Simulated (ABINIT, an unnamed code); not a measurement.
# TlCl (Pm-3m): elastic constants by linear response, part 2 of 3

How stiff is TlCl (Pm-3m), and how do its ions respond?

ABINIT 10.8.3; DFT LDA, scalar-relativistic, plane waves, PseudoDojo norm-conserving pseudopotentials.

So far. Step 5 (Zone-centre response): The acoustic modes at Γ come out as far as 0.4 cm⁻¹ from zero, where they should vanish, a small numerical error; the Born charges miss their sum rule by 0.026 e, which is fair. The relaxed cell has a = 3.693 Å (conventional setting).

The database entry behind the starting cell differs from later determinations by our own check (0.1 to 0.3 % short, probably kX units), so it need not match the best structure at ambient conditions.

## (6) Modes with the sum rule

anaddb reads the merged derivatives, imposes the acoustic sum rule and charge neutrality, and adds the LO-TO term along chosen directions. Relaxed-ion constants follow from the clamped ones, the internal strain and the force constants.

anaddb.abi reads:

```
ddb_filepath "gamma_DDB"
output_file "anaddb.abo"
outdata_prefix "anaddb"
asr 1
chneut 1
enunit 2
eivec 1
nph1l 1
qph1l 0.0 0.0 0.0 1.0
dieflag 3
nph2l 3
qph2l 
    1.0 0.0 0.0 0.0
    0.0 0.0 1.0 0.0
    1.0 1.0 1.0 0.0
elaflag 3
instrflag 1
```

mrgddb.in reads:

```
gamma_DDB
merged
2
dfpt_gammao_DS2_DDB
gso_DDB
```

Started as:

```
$ mrgddb < mrgddb.in > mrgddb.log
$ OMP_NUM_THREADS=1 anaddb anaddb.abi > anaddb.log
```

anaddb.abo, the main output file:

```text
[banners, grids, parts of the stress and lines that vanish by symmetry left out]
-outvars_anaddb: echo values of input variables ----------------------

 Flags :
[...]
Dielectric Tensor and Effective Charges
[...]
Effective charge tensors after
[...]
Phonon wavevector (reduced coordinates) :  0.00000  0.00000  0.00000
 Phonon energies in Hartree :
[...]
Phonon energies in meV     :
-  0.000000E+00  0.000000E+00  0.000000E+00  8.003686E+00  8.003686E+00
-  8.003686E+00
 Phonon frequencies in cm-1    :
-  0.000000E+00  0.000000E+00  0.000000E+00  6.455408E+01  6.455408E+01
-  6.455408E+01
 Phonon frequencies in Thz     :
-  0.000000E+00  0.000000E+00  0.000000E+00  1.935283E+00  1.935283E+00
-  1.935283E+00
 Phonon energies in Kelvin  :
-  0.000000E+00  0.000000E+00  0.000000E+00  9.287892E+01  9.287892E+01
-  9.287892E+01
[...]
-  1  0.00000000E+00  0.00000000E+00  1.51238631E-03
-     0.00000000E+00  0.00000000E+00  0.00000000E+00
-  2  0.00000000E+00  0.00000000E+00  1.51238689E-03
-     0.00000000E+00  0.00000000E+00  0.00000000E+00
[...]
-  1  0.00000000E+00 -1.51238631E-03  0.00000000E+00
-     0.00000000E+00  0.00000000E+00  0.00000000E+00
-  2  0.00000000E+00 -1.51238689E-03  0.00000000E+00
-     0.00000000E+00  0.00000000E+00  0.00000000E+00
[...]
-  1  1.51238631E-03  0.00000000E+00  0.00000000E+00
-     0.00000000E+00  0.00000000E+00  0.00000000E+00
-  2  1.51238689E-03  0.00000000E+00  0.00000000E+00
-     0.00000000E+00  0.00000000E+00  0.00000000E+00
[...]
-  1  0.00000000E+00  0.00000000E+00  6.29890210E-04
-     0.00000000E+00  0.00000000E+00  0.00000000E+00
-  2  0.00000000E+00  0.00000000E+00 -3.63128875E-03
-     0.00000000E+00  0.00000000E+00  0.00000000E+00
[...]
-  1  0.00000000E+00  6.29890210E-04  0.00000000E+00
-     0.00000000E+00  0.00000000E+00  0.00000000E+00
-  2  0.00000000E+00 -3.63128875E-03  0.00000000E+00
-     0.00000000E+00  0.00000000E+00  0.00000000E+00
[...]
-  1  6.29890210E-04  0.00000000E+00  0.00000000E+00
-     0.00000000E+00  0.00000000E+00  0.00000000E+00
-  2 -3.63128875E-03  0.00000000E+00  0.00000000E+00
-     0.00000000E+00  0.00000000E+00  0.00000000E+00
[...]
-     1         -0.000000     0.000000    -0.000001     0.000001
-     2         -0.000000     0.000001    -0.000000     0.000001
-     3         -0.000001    -0.000000    -0.000000     0.000001
-     4         -0.000000     0.000000     2.477545     2.477545
-     5          0.000000     2.477545     0.000000     2.477545
-     6          2.477545     0.000000     0.000000     2.477545
[...]
-   1     Real    0.0000E+00  0.0000E+00  0.0000E+00  0.0000E+00  0.0000E+00  0.0000E+00  0.0000E+00
[...]
-   2     Real    0.0000E+00  0.0000E+00  0.0000E+00  0.0000E+00  0.0000E+00  0.0000E+00  0.0000E+00
[...]
-   3     Real    0.0000E+00  0.0000E+00  0.0000E+00  0.0000E+00  0.0000E+00  0.0000E+00  0.0000E+00
[...]
-   4     Real    0.0000E+00  0.0000E+00  8.3376E-05  0.0000E+00  0.0000E+00  0.0000E+00  8.3376E-05
[...]
-   5     Real    0.0000E+00  8.3376E-05  0.0000E+00  0.0000E+00  0.0000E+00  0.0000E+00  8.3376E-05
[...]
-   6     Real    8.3376E-05  0.0000E+00  0.0000E+00  0.0000E+00  0.0000E+00  0.0000E+00  8.3376E-05
[...]
Phonon at Gamma, with non-analyticity in the
[...]
Phonon energies in Hartree :
[...]
Phonon energies in meV     :
-  0.000000E+00  0.000000E+00  0.000000E+00  8.003686E+00  8.003686E+00
-  2.014935E+01
 Phonon frequencies in cm-1    :
-  0.000000E+00  0.000000E+00  0.000000E+00  6.455408E+01  6.455408E+01
-  1.625154E+02
 Phonon frequencies in Thz     :
-  0.000000E+00  0.000000E+00  0.000000E+00  1.935283E+00  1.935283E+00
-  4.872091E+00
 Phonon energies in Kelvin  :
-  0.000000E+00  0.000000E+00  0.000000E+00  9.287892E+01  9.287892E+01
-  2.338235E+02
[...]
-  1  0.00000000E+00  0.00000000E+00  1.51238631E-03
-     0.00000000E+00  0.00000000E+00  0.00000000E+00
-  2  0.00000000E+00  0.00000000E+00  1.51238689E-03
-     0.00000000E+00  0.00000000E+00  0.00000000E+00
[...]
Phonon at Gamma, with non-analyticity in the
[...]
Phonon energies in Hartree :
[...]
Phonon energies in meV     :
-  0.000000E+00  0.000000E+00  0.000000E+00  8.003686E+00  8.003686E+00
-  2.014935E+01
 Phonon frequencies in cm-1    :
-  0.000000E+00  0.000000E+00  0.000000E+00  6.455408E+01  6.455408E+01
-  1.625154E+02
 Phonon frequencies in Thz     :
-  0.000000E+00  0.000000E+00  0.000000E+00  1.935283E+00  1.935283E+00
-  4.872091E+00
 Phonon energies in Kelvin  :
-  0.000000E+00  0.000000E+00  0.000000E+00  9.287892E+01  9.287892E+01
-  2.338235E+02
[...]
Phonon at Gamma, with non-analyticity in the
[...]
Phonon energies in Hartree :
[...]
Phonon energies in meV     :
-  0.000000E+00  0.000000E+00  0.000000E+00  8.003686E+00  8.003686E+00
-  2.014935E+01
 Phonon frequencies in cm-1    :
-  0.000000E+00  0.000000E+00  0.000000E+00  6.455408E+01  6.455408E+01
-  1.625154E+02
 Phonon frequencies in Thz     :
-  0.000000E+00  0.000000E+00  0.000000E+00  1.935283E+00  1.935283E+00
-  4.872091E+00
 Phonon energies in Kelvin  :
-  0.000000E+00  0.000000E+00  0.000000E+00  9.287892E+01  9.287892E+01
-  2.338235E+02
[...]
-  1  0.00000000E+00 -1.51238629E-03 -3.55844264E-07
-     0.00000000E+00  0.00000000E+00  0.00000000E+00
-  2  0.00000000E+00 -1.51238670E-03 -3.55682651E-07
-     0.00000000E+00  0.00000000E+00  0.00000000E+00
[...]
-  1  1.51238633E-03  0.00000000E+00  0.00000000E+00
-     0.00000000E+00  0.00000000E+00  0.00000000E+00
-  2  1.51238674E-03  0.00000000E+00  0.00000000E+00
-     0.00000000E+00  0.00000000E+00  0.00000000E+00
[...]
-  1  6.64348776E-05  4.08450585E-04 -4.74885463E-04
-     0.00000000E+00  0.00000000E+00  0.00000000E+00
-  2 -3.82994084E-04 -2.35469927E-03  2.73769335E-03
-     0.00000000E+00  0.00000000E+00  0.00000000E+00
[...]
-  1  5.09994305E-04 -3.12531444E-04 -1.97462861E-04
-     0.00000000E+00  0.00000000E+00  0.00000000E+00
-  2 -2.94009425E-03  1.80172973E-03  1.13836452E-03
-     0.00000000E+00  0.00000000E+00  0.00000000E+00
[...]
Direction                     Dielectric constant
[...]
Elastic Tensor (clamped ion) (unit:10^2GP):
[...]
Elastic Tensor (relaxed ion) (unit:10^2GP):
[...]
0.0000000  -0.0000000   0.0000000  -0.0000000   6.9727658  -0.0000000
   0.0000000   0.0000000  -0.0000000  -0.0000000  -0.0000000   6.9727650
-
```

Read from the output:

- highest optical zone-centre mode (no LO-TO term): 64.55 cm⁻¹
- lowest optical zone-centre mode: 64.55 cm⁻¹
- mean static dielectric constant: 42.29
- highest mode moved by the LO-TO term: 162.5 cm⁻¹

No LO-TO term; unit eigenvectors of the mass-weighted matrix, from anaddb's displacements. Modes at Γ, with each element's share of the kinetic energy:

| mode | frequency (cm⁻¹) | symmetry | Tl % | Cl % |
| --- | --- | --- | --- | --- |
| 1 | 0.0 | acoustic | 85 | 15 |
| 2 | 0.0 | acoustic | 85 | 15 |
| 3 | 0.0 | acoustic | 85 | 15 |
| 4 | 64.6 | T1u | 15 | 85 |
| 5 | 64.6 | T1u | 15 | 85 |
| 6 | 64.6 | T1u | 15 | 85 |

Displacements in mode 5 (64.6 cm⁻¹), the largest set to 1:
```
Tl1  0.00  0.17  0.00
Cl2  0.00 -1.00  0.00
```

Trace of the oscillator strength, degenerate modes summed. Lines of the infrared spectrum (strongest = 100):

| position (cm⁻¹) | lines merged | IR intensity, relative |
| --- | --- | --- |
| 65 | 3 | 100 |

Static dielectric tensor (ions relaxed, fixed cell):

```
42.29  0.00  0.00
 0.00 42.29  0.00
 0.00  0.00 42.29
```

C, clamped ions (GPa):

```
54.37 28.60 28.60  0.00  0.00  0.00
28.60 54.37 28.60  0.00  0.00  0.00
28.60 28.60 54.37  0.00  0.00  0.00
 0.00  0.00  0.00 14.34  0.00  0.00
 0.00  0.00  0.00  0.00 14.34  0.00
 0.00  0.00  0.00  0.00  0.00 14.34
```

C, relaxed ions (GPa):

```
54.37 28.60 28.60  0.00  0.00  0.00
28.60 54.37 28.60  0.00  0.00  0.00
28.60 28.60 54.37  0.00  0.00  0.00
 0.00  0.00  0.00 14.34  0.00  0.00
 0.00  0.00  0.00  0.00 14.34  0.00
 0.00  0.00  0.00  0.00  0.00 14.34
```

The rule moves no optical mode by more than 0.1 cm⁻¹.

## (7) Sum rules set otherwise (asr 0)

Without the rule the raw error of the acoustic modes shows.

anaddb.abi: that of step 6 with these lines changed.

```diff
@@ -3,4 +3,4 @@
 outdata_prefix "anaddb"
-asr 1
-chneut 1
+asr 0
+chneut 0
 enunit 2
```

mrgddb.in is that of step 6.

anaddb.abo, the main output file:

```text
[banners, grids, parts of the stress and lines that vanish by symmetry left out]
-outvars_anaddb: echo values of input variables ----------------------

 Flags :
[...]
Dielectric Tensor and Effective Charges
[...]
Effective charge tensors after
[...]
Phonon wavevector (reduced coordinates) :  0.00000  0.00000  0.00000
 Phonon energies in Hartree :
[...]
Phonon energies in meV     :
-  5.181533E-02  5.181534E-02  5.181538E-02  8.004414E+00  8.004414E+00
-  8.004414E+00
 Phonon frequencies in cm-1    :
-  4.179188E-01  4.179189E-01  4.179192E-01  6.455995E+01  6.455995E+01
-  6.455995E+01
 Phonon frequencies in Thz     :
-  1.252889E-02  1.252889E-02  1.252890E-02  1.935459E+00  1.935459E+00
-  1.935459E+00
 Phonon energies in Kelvin  :
-  6.012919E-01  6.012920E-01  6.012925E-01  9.288737E+01  9.288737E+01
-  9.288737E+01
[...]
-  1  0.00000000E+00  0.00000000E+00 -1.51243077E-03
-     0.00000000E+00  0.00000000E+00  0.00000000E+00
-  2  0.00000000E+00  0.00000000E+00 -1.51213060E-03
-     0.00000000E+00  0.00000000E+00  0.00000000E+00
[...]
-  1  0.00000000E+00 -1.51243077E-03  0.00000000E+00
-     0.00000000E+00  0.00000000E+00  0.00000000E+00
-  2  0.00000000E+00 -1.51213060E-03  0.00000000E+00
-     0.00000000E+00  0.00000000E+00  0.00000000E+00
[...]
-  1  1.51243077E-03  0.00000000E+00  0.00000000E+00
-     0.00000000E+00  0.00000000E+00  0.00000000E+00
-  2  1.51213060E-03  0.00000000E+00  0.00000000E+00
-     0.00000000E+00  0.00000000E+00  0.00000000E+00
[...]
-  1  0.00000000E+00  0.00000000E+00  6.29783468E-04
-     0.00000000E+00  0.00000000E+00  0.00000000E+00
-  2  0.00000000E+00  0.00000000E+00 -3.63139548E-03
-     0.00000000E+00  0.00000000E+00  0.00000000E+00
[...]
-  1  0.00000000E+00 -6.29783468E-04  0.00000000E+00
-     0.00000000E+00  0.00000000E+00  0.00000000E+00
-  2  0.00000000E+00  3.63139548E-03  0.00000000E+00
-     0.00000000E+00  0.00000000E+00  0.00000000E+00
[...]
-  1  6.29783468E-04  0.00000000E+00  0.00000000E+00
-     0.00000000E+00  0.00000000E+00  0.00000000E+00
-  2 -3.63139548E-03  0.00000000E+00  0.00000000E+00
-     0.00000000E+00  0.00000000E+00  0.00000000E+00
[...]
-     1          0.000000    -0.000000     0.018290     0.018290
-     2         -0.000000     0.018290     0.000000     0.018290
-     3         -0.018290    -0.000000    -0.000000     0.018290
-     4          0.000000    -0.000000     2.488193     2.488193
-     5          0.000004    -2.488193    -0.000000     2.488193
-     6          2.488193     0.000004    -0.000000     2.488193
[...]
-   1     Real    0.0000E+00  0.0000E+00  1.5301E-09  0.0000E+00  0.0000E+00  0.0000E+00  1.5301E-09
[...]
-   2     Real    0.0000E+00  1.5301E-09  0.0000E+00  0.0000E+00  0.0000E+00  0.0000E+00  1.5301E-09
[...]
-   3     Real    1.5301E-09  0.0000E+00  0.0000E+00  0.0000E+00  0.0000E+00  0.0000E+00  1.5301E-09
[...]
-   4     Real    0.0000E+00  0.0000E+00  8.4098E-05  0.0000E+00  0.0000E+00  0.0000E+00  8.4098E-05
[...]
-   5     Real    0.0000E+00  8.4098E-05  0.0000E+00 -1.3584E-10  0.0000E+00  0.0000E+00  8.4098E-05
[...]
-   6     Real    8.4098E-05  0.0000E+00  0.0000E+00  1.3584E-10  0.0000E+00  0.0000E+00  8.4098E-05
[...]
Phonon at Gamma, with non-analyticity in the
[...]
Phonon energies in Hartree :
[...]
Phonon energies in meV     :
-  5.181533E-02  5.181534E-02  6.056289E-02  8.004414E+00  8.004414E+00
-  2.022312E+01
 Phonon frequencies in cm-1    :
-  4.179188E-01  4.179189E-01  4.884726E-01  6.455995E+01  6.455995E+01
-  1.631105E+02
 Phonon frequencies in Thz     :
-  1.252889E-02  1.252889E-02  1.464404E-02  1.935459E+00  1.935459E+00
-  4.889930E+00
 Phonon energies in Kelvin  :
-  6.012919E-01  6.012920E-01  7.028031E-01  9.288737E+01  9.288737E+01
-  2.346796E+02
[...]
-  1  0.00000000E+00  0.00000000E+00 -1.51243077E-03
-     0.00000000E+00  0.00000000E+00  0.00000000E+00
-  2  0.00000000E+00  0.00000000E+00 -1.51213060E-03
-     0.00000000E+00  0.00000000E+00  0.00000000E+00
[...]
Phonon at Gamma, with non-analyticity in the
[...]
Phonon energies in Hartree :
[...]
Phonon energies in meV     :
-  5.181534E-02  5.181538E-02  6.056284E-02  8.004414E+00  8.004414E+00
-  2.022312E+01
 Phonon frequencies in cm-1    :
-  4.179189E-01  4.179192E-01  4.884723E-01  6.455995E+01  6.455995E+01
-  1.631105E+02
 Phonon frequencies in Thz     :
-  1.252889E-02  1.252890E-02  1.464403E-02  1.935459E+00  1.935459E+00
-  4.889930E+00
 Phonon energies in Kelvin  :
-  6.012920E-01  6.012925E-01  7.028026E-01  9.288737E+01  9.288737E+01
-  2.346796E+02
[...]
Phonon at Gamma, with non-analyticity in the
[...]
Phonon energies in Hartree :
[...]
Phonon energies in meV     :
-  5.181533E-02  5.181536E-02  6.056286E-02  8.004414E+00  8.004414E+00
-  2.022312E+01
 Phonon frequencies in cm-1    :
-  4.179188E-01  4.179191E-01  4.884724E-01  6.455995E+01  6.455995E+01
-  1.631105E+02
 Phonon frequencies in Thz     :
-  1.252889E-02  1.252890E-02  1.464403E-02  1.935459E+00  1.935459E+00
-  4.889930E+00
 Phonon energies in Kelvin  :
-  6.012920E-01  6.012923E-01  7.028028E-01  9.288737E+01  9.288737E+01
-  2.346796E+02
[...]
-  1  1.22582142E-03 -7.42301683E-04 -4.83525474E-04
-     0.00000000E+00  0.00000000E+00  0.00000000E+00
-  2  1.22557815E-03 -7.42154341E-04 -4.83429491E-04
-     0.00000000E+00  0.00000000E+00  0.00000000E+00
[...]
-  1  8.74507432E-04  8.74503824E-04  8.74502621E-04
-     0.00000000E+00  0.00000000E+00  0.00000000E+00
-  2  8.65484301E-04  8.65480693E-04  8.65479491E-04
-     0.00000000E+00  0.00000000E+00  0.00000000E+00
[...]
-  1  6.64484650E-05  4.08366142E-04 -4.74814607E-04
-     0.00000000E+00  0.00000000E+00  0.00000000E+00
-  2 -3.83148603E-04 -2.35468068E-03  2.73782928E-03
-     0.00000000E+00  0.00000000E+00  0.00000000E+00
[...]
-  1  5.09904644E-04 -3.12498380E-04 -1.97406263E-04
-     0.00000000E+00  0.00000000E+00  0.00000000E+00
-  2 -2.94016200E-03  1.80189742E-03  1.13826458E-03
-     0.00000000E+00  0.00000000E+00  0.00000000E+00
[...]
Direction                     Dielectric constant
[...]
Elastic Tensor (clamped ion) (unit:10^2GP):
[...]
Elastic Tensor (relaxed ion) (unit:10^2GP):
[...]
0.0000000  -0.0000000   0.0000000  -0.0000000   6.9727658  -0.0000000
   0.0000000   0.0000000  -0.0000000  -0.0000000  -0.0000000   6.9727650
-
```

Numbers from this step:

```yaml
highest_optical_zone_centre_mode_no_lo_to_term: 64.56 cm⁻¹
lowest_optical_zone_centre_mode: 64.56 cm⁻¹
mean_static_dielectric_constant: 42.59
```

Zone-centre frequencies as printed; negative means imaginary. Modes:

| mode | frequency (cm⁻¹) |
| --- | --- |
| 1 | 0.42 |
| 2 | 0.42 |
| 3 | 0.42 |
| 4 | 64.56 |
| 5 | 64.56 |
| 6 | 64.56 |

[end of part 2 of 3]

[Host names and launcher messages were left out of these logs when they were recorded.]

[Logs are printed without paths, hosts, clocks, repeated set-up lines and the standing remarks that a program may print on its own settings, such as how far it seeks lower states.]

[Hosts, paths, dates, database ids (printed as entryN), source tags and the programs' standing remarks are cut or masked in the printed files.]
